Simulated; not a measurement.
# I_C in SiC (F-43m), charge +1, part 2 of 2

Aim: the structure, spin and electronic states of I_C in SiC (F-43m) with charge +1. The model is a cell of 54 host atoms with 1 C taken out and 1 I put in.

Plane-wave PAW DFT, r2SCAN; relaxation and single points of a defect supercell at fixed charge in a uniform background.

So far: Set-up; Relaxation, r2SCAN.

## (3) Single point on the relaxed structure

Level of this step: plane-wave PAW DFT, r2SCAN; single point of a charged defect supercell on the structure relaxed with r2SCAN; PAW set soft_1.

This run also reports how far each state near the gap is spread, and the spin density at the nuclei.

File qp1_M2.point/input.yaml:

```yaml
crystal:
  checkpoint: "../qp1_M2.relax.run"
  host: checkpoint
total_charge: 1
basis:
  ecutwfc: 500
  xc_grid: 2
hamiltonian:
  xc: r2scan
  pseudopotentials: { kind: paw, paw: { folder: soft_1 } }
kpoints:
  mp_grid: { grid: [2, 2, 2], shift: [0.5, 0.5, 0.5] }
magnetization:
  spin_polarized: true
  initial_magnetization: 2
  spin_locking: { lock_magnetization: hard }
scf:
  occupations: { method: fixed }
  max_iter: 80
output:
  forces: true
  eigenvalues: true
  charged_corrections:
    epsilon: 7.06
    static_epsilon: 10.43
    defect_position: [0.416667, 0.416667, 0.416667]
  eigenstates: { localisation: true }
  populations: true
  efg: {}
checkpoint:
  read: "../qp1_M2.relax.run"
  write: "../qp1_M2.point.run"
  compress: false
  write_wavefunctions: false
  write_every: 100000
```

Started as:

```
$ dft run input.yaml --threads 4 --pin off --max-ram 7536MiB --backend cpu --events-out ev --progress --plain --runs-dir out
```

Numbers of over 12 decimals in the logs are rounded to 6 here.

Output:

```text
[...]
crystal.checkpoint: the structure is that of <dir>, a `relax` run, at its step 9: its result, under r2scan at a charge of 1 e; 54 atoms read, 0 with a starting moment; crystal.structure_sha256 for this input is
I: output.efg is read without spin–orbit coupling, which moves field gradients at and beside such atoms by some per cent and up to a factor of two; PAW files take it under magnetization.noncollinear and magnetization.spin_orbit
[...]
Crystal: 54 atoms, lattice volume = 558.142 Å³
Basis set: ecut = 500 eV, 14163 PW (Γ), exchange–correlation on 144×144×144 points (8 copies of the dense FFT grid, shifted against one another)
Bands: 169, of which v1, the nominal top of the filled ones, is band 114 counted from 1 (113 counted from 0)
Symmetry: 1 space group operations
[...]
k-points: 4 of 8 (time reversal used)
[...]
Stability of the state it starts from, as read at its close in the collinear treatment: not read, because the mixer in use, unlike msr1, does not test its closes by its own steps (another_mixer); its run was given moments
Starting moments: Σ|m| = 2 μB on 54 of 54 sites; this step starts from the density that it was given
[...]
SCF iter   1: F=—  HF=-31343.728972 eV  |F-HF|=—  |Δ(HF+E_count)|=         —  Δρ=4.24e-7 (↑4.22e-7 ↓4.24e-7)  dr2=3.20e-9  dr2_τ=1.27e-11  dr2_m=1.76e-12  M=2.000 μB ∫|m|=2.101 μB  β_m=1.20  ethr=4.44e-12  ⟨swp⟩=3.5  Hψ=3185  notcnv=0
[...]
SCF iter   2: F=-31343.728972 eV  HF=-31343.728972 eV  |F-HF|=3.38e-10  |Δ(HF+E_count)|=  3.71e-10  Δρ=3.20e-7 (↑3.20e-7 ↓3.20e-7)  dr2=1.87e-9  dr2_τ=7.09e-12  dr2_m=9.80e-14  M=2.000 μB ∫|m|=2.101 μB  ethr=1.40e-12  ⟨swp⟩=2.0  Hψ=1510  notcnv=0
SCF 1 converged in 2 iterations: F = -31343.728972 eV  dr2 = 1.87e-9
[...]
this state was not tested for a lower state beside it, because the mixer in use, unlike msr1, does not test its closes by its own steps (another_mixer; see scf.mixing.algorithm and scf.lower_state_search)
SCF converged after 2 iterations
Magnetization: 2.0000 μB (115.0000 up, 113.0000 down)
Absolute magnetization: 2.1040 μB (∫|ρ↑−ρ↓|, with the PAW one-centre terms)
[...]
Per-site moments (μB) at R_I (Å): [(0.00284314, 0.776224), (0.012559, 0.774761), (0.010752, 0.767835), [... 51 left out ...]
Free energy (F): -31343.728972 eV
[...]
Internal energy: -31343.728972 eV  (E = F + TS)
E sigma→0 (E₀):  -31343.728972 eV
Fermi energy:    11.984793 (↑ 12.102485, ↓ 9.890000) eV
[...]
--- Forces (eV/Å), atoms counted from 1 ---
  atom   1  Si     0.00286595    -0.00216776     0.00043952
  atom   2  C     -0.00139871    -0.00116874    -0.00044361
  [... 19 atoms left out ...]
  atom  22  C     -0.00069503    -0.00169455    -0.00037895
  [... 1 atom left out ...]
  atom  24  C     -0.00110668    -0.00055377     0.00082884
  [... 2 atoms left out ...]
  atom  27  Si    -0.00335331     0.00399479    -0.00168311
  atom  28  I     -0.00845546     0.00722084    -0.00543546
  atom  29  Si     0.00197012     0.00658063    -0.00339019
  [... 2 atoms left out ...]
  atom  32  C     -0.00080828    -0.00292481     0.00205881
  atom  33  Si     0.00322328    -0.00070178     0.00248089
  [... 6 atoms left out ...]
  atom  40  C      0.00103991    -0.00151157    -0.00165070
  [... 3 atoms left out ...]
  atom  44  C     -0.00150043    -0.00039989     0.00165200
  atom  45  Si    -0.00294042     0.00369169    -0.00078967
  [... 9 atoms left out ...]
  max |Σ_I F_I| component: 3.92e-3 eV/Å
--- PAW observables at the nuclei: V_zz in 10²¹ V/m², potentials from the cell's mean, atoms counted from 1 ---
  [... 42 lines on atoms farther from the defect left out ...]
  atom  22  C  V_zz =    +0.761871   η = 0.5428   by run symmetry: allowed
            electrostatic potential = -419.335048 V   contact ρ = 865.675444 e/Å³   contact ρ_s (e/Å³): all electrons +0.309578, valence +0.318128
  [... 2 lines on atoms farther from the defect left out ...]
  atom  24  C  V_zz =    +0.813379   η = 0.6029   by run symmetry: allowed
[...]
atom  27  Si V_zz =    +5.334651   η = 0.1153   by run symmetry: allowed
[...]
atom  28  I  V_zz =   -14.004620   η = 0.5763   by run symmetry: allowed
[...]
atom  29  Si V_zz =    +9.019143   η = 0.0566   by run symmetry: allowed
[...]
atom  32  C  V_zz =    +0.815513   η = 0.6051   by run symmetry: allowed
[...]
atom  33  Si V_zz =    +9.019925   η = 0.0564   by run symmetry: allowed
[...]
atom  40  C  V_zz =    +0.811118   η = 0.7010   by run symmetry: allowed
[...]
atom  44  C  V_zz =    +0.811417   η = 0.7020   by run symmetry: allowed
[...]
atom  45  Si V_zz =    +5.842096   η = 0.0890   by run symmetry: allowed
[...]
--- Charged-cell corrections in eV (Makov–Payne, q = +1.000 e, ε = 7.060 of the electrons, 10.430 with the ions) ---
[...]
E_corr1          = +0.357746  (monopole, q²α_M/2εL)
  F Makov-Payne    = n/a  (the rows are of the electrons' constant alone; dft place-levels tells what screens the charge)
[...]
--- Band table (eV; the first three rows and the last of 8) ---
[...]
[... further k-points left out ...]
--- Löwdin populations: 54 sites ---
  site symbol       q [e]    m [muB]
     0     Si      2.9370     0.0142
     1      C      4.9663     0.0213
  [... 19 atoms left out ...]
    21      C      4.9829     0.0415
  [... 1 atom left out ...]
    23      C      4.9733     0.0037
  [... 2 atoms left out ...]
    26     Si      3.1420     0.2798
    27      I     16.2186     0.0607
    28     Si      3.0632     0.0344
  [... 2 atoms left out ...]
    31      C      4.9735     0.0037
    32     Si      3.0631     0.0345
  [... 6 atoms left out ...]
    39      C      4.9826     0.0343
  [... 3 atoms left out ...]
    43      C      4.9827     0.0343
    44     Si      3.1342     0.2594
  [... 9 atoms left out ...]
  spilling = 0.011076 (of n_electrons = 228.000000)
```

Wall time 54 s (4 threads of Arm Neoverse V1, shared host); peak memory 2.8 GiB; 3.5 min of CPU time.

From eigenstates.tsv, first k-point; energies on the run's zero. The participation number counts the atoms that a state is spread over, of 54; bands count from 0.

| spin | band | energy (eV) | occupation | participation | largest share on | share |
| --- | --- | --- | --- | --- | --- | --- |
| down | 107 | 9.175 | 1.00 | 35.7 | C18 | 0.06 |
| down | 108 | 9.262 | 1.00 | 26.5 | C10 | 0.10 |
| down | 109 | 9.358 | 1.00 | 39.8 | I28 | 0.04 |
| down | 110 | 9.412 | 1.00 | 34.2 | I28 | 0.06 |
| down | 111 | 9.856 | 1.00 | 40.6 | I28 | 0.04 |
| down | 112 | 9.890 | 1.00 | 36.6 | I28 | 0.06 |
| down | 113 | 12.166 | 0.00 | 34.0 | Si27 | 0.08 |
| down | 114 | 12.467 | 0.00 | 34.2 | Si45 | 0.09 |
| down | 115 | 12.539 | 0.00 | 34.6 | Si29 | 0.07 |
| down | 116 | 13.186 | 0.00 | 34.8 | Si27 | 0.08 |
| down | 117 | 13.380 | 0.00 | 41.9 | I28 | 0.05 |
| up | 109 | 9.331 | 1.00 | 39.5 | I28 | 0.04 |
| up | 110 | 9.382 | 1.00 | 33.7 | I28 | 0.06 |
| up | 111 | 9.824 | 1.00 | 40.6 | I28 | 0.04 |
| up | 112 | 9.854 | 1.00 | 37.0 | I28 | 0.05 |
| up | 113 | 11.176 | 1.00 | 22.7 | Si27 | 0.12 |
| up | 114 | 11.687 | 1.00 | 23.4 | Si45 | 0.12 |
| up | 115 | 12.410 | 0.00 | 33.4 | Si33 | 0.07 |
| up | 116 | 12.643 | 0.00 | 29.1 | Si29 | 0.09 |
| up | 117 | 13.243 | 0.00 | 43.9 | I28 | 0.04 |
| up | 118 | 13.290 | 0.00 | 41.0 | I28 | 0.05 |
| up | 119 | 13.413 | 0.00 | 47.1 | Si1 | 0.04 |

Under r2SCAN at the first k-point of a 2×2×2 shifted mesh, the highest filled state is spin up, spread over 23 of 54 atoms, and the lowest empty one, 0.48 eV above it, is spin down, spread over 34 of 54 atoms.

Löwdin populations of the atoms near the centre, and their excess over far atoms of the same element, which can also hold differences between inequivalent host sites (the log counts sites from 0):

| atom | distance from the centre (Å) | electrons | excess |
| --- | --- | --- | --- |
| I28 | 0.08 | 16.219 | - |
| Si29 | 2.32 | 3.063 | 0.119 |
| Si33 | 2.32 | 3.063 | 0.118 |
| Si45 | 2.49 | 3.134 | 0.190 |
| Si27 | 2.51 | 3.142 | 0.197 |
| C24 | 3.12 | 4.973 | 0.006 |
| C32 | 3.12 | 4.973 | 0.006 |
| C40 | 3.12 | 4.983 | 0.015 |

The largest moments in the atoms' spheres: Si27 0.06, Si45 0.05, C8 0.03, C4 0.03, C10 0.02, C22 0.02 μB.

Contact couplings A = (2/3) μ0 ge μB gN μN ρs / (2S h), for each element's most abundant magnetic isotope:

| atom | isotope | distance from the centre (Å) | contact spin density (e/Å³) | A (MHz) |
| --- | --- | --- | --- | --- |
| I28 | 127I | 0.08 | 4.87 | 325.1 |
| Si27 | 29Si | 2.51 | 0.942 | -62.0 |
| Si45 | 29Si | 2.49 | 0.796 | -52.4 |
| C46 | 13C | 3.13 | 0.351 | 29.2 |
| C10 | 13C | 3.13 | 0.346 | 28.8 |
| C26 | 13C | 3.12 | 0.310 | 25.8 |
| C22 | 13C | 3.12 | 0.310 | 25.8 |
| C8 | 13C | 5.33 | 0.295 | 24.5 |
| C4 | 13C | 5.33 | 0.294 | 24.5 |
| C44 | 13C | 3.12 | 0.284 | 23.7 |

From the caveats of place-levels on the r2SCAN run of this state at a 2×2×2 shifted mesh, each cut to its opening words:

- charge +1 (2 μB): it parts from the run at its places by a charge that spreads by about 2.3 Å along one vector (1.3 Å or more is wide), by its potential at epsilon 7.06, taken [...]
- charge +1 (2 μB): its moments are held at its close (magnetization.spin_locking), by a field of 0.118 eV a Bohr magneton, and its energy and levels are of the state that this [...]
- charge +1 (2 μB): flagged: stability check not made

## (4) Results

| Quantity | Value |
| --- | --- |
| charge | +1 |
| total moment | 2.00 μB, locked in the input |
| energy over the lowest state of this charge, uncorrected | 0.43 eV |
| energy gained in the first finished relaxation of this state as set up | 19.38 eV, from the randomly displaced start |
| largest displacement from the ideal sites | 0.63 Å |
| neighbours of I28 | Si 2.37, Si 2.37, Si 2.45, Si 2.46, C 3.06, C 3.06, C 3.07, C 3.07, C 3.12, C 3.12 Å |
| correction by place-levels, image charge and alignment (r2SCAN) | 0.87 eV |
| move of I28 off its site | 0.09 Å |
| highest filled state at the first k-point | spin up, spread over 23 of 54 atoms |
| lowest empty state at the first k-point | 0.48 eV above it, spin down, spread over 34 of 54 atoms |
| largest contact hyperfine coupling | 325 MHz (127I, I28) |

What this shows: At charge +1 the cell relaxes by 19.38 eV from its start (a figure that depends in part on that start) in its first finished relaxation; after the last one (r2SCAN) atoms stand up to 0.63 Å from the ideal sites; at the first k-point the highest filled state is spread over 23 of 54 atoms and the lowest empty one lies 0.48 eV above it. place-levels (r2SCAN) holds charge +1 at 0 μB (lowest) and 2 μB (0.43 eV over the lowest), and puts (+2/+1) at 1.16 eV and (+1/0) at 1.95 eV (with band filling) (no change of the lowest state) above the valence top, with a gap of 1.71 eV. Another run of this charge, with another spin or start, lies 0.43 eV lower under r2SCAN at a 2×2×2 shifted mesh, so this is not the ground state. The energy fell by 19.379 eV from the randomly displaced start; against the sites as typed, Si27 ends farthest off, by 0.63 Å, once the mean shift is taken out. Keep in mind: r2SCAN makes the gap too small and tends to spread out bound carriers; spin–orbit coupling, which can matter with heavy atoms, is left out.

[Logs are printed without paths, hosts, clocks, repeated set-up lines and the standing remarks that a program may print on its own settings, such as how far it seeks lower states.]

[Hosts, paths, dates, database ids (printed as entryN), source tags and the programs' standing remarks are cut or masked in the printed files.]

[A defect's name tells the site on which it was built; relaxed atoms can leave that site.]

[For some hosts the program warned that the k-mesh of the response run may be too coarse for force constants and the static dielectric constant; such warnings are not shown here.]
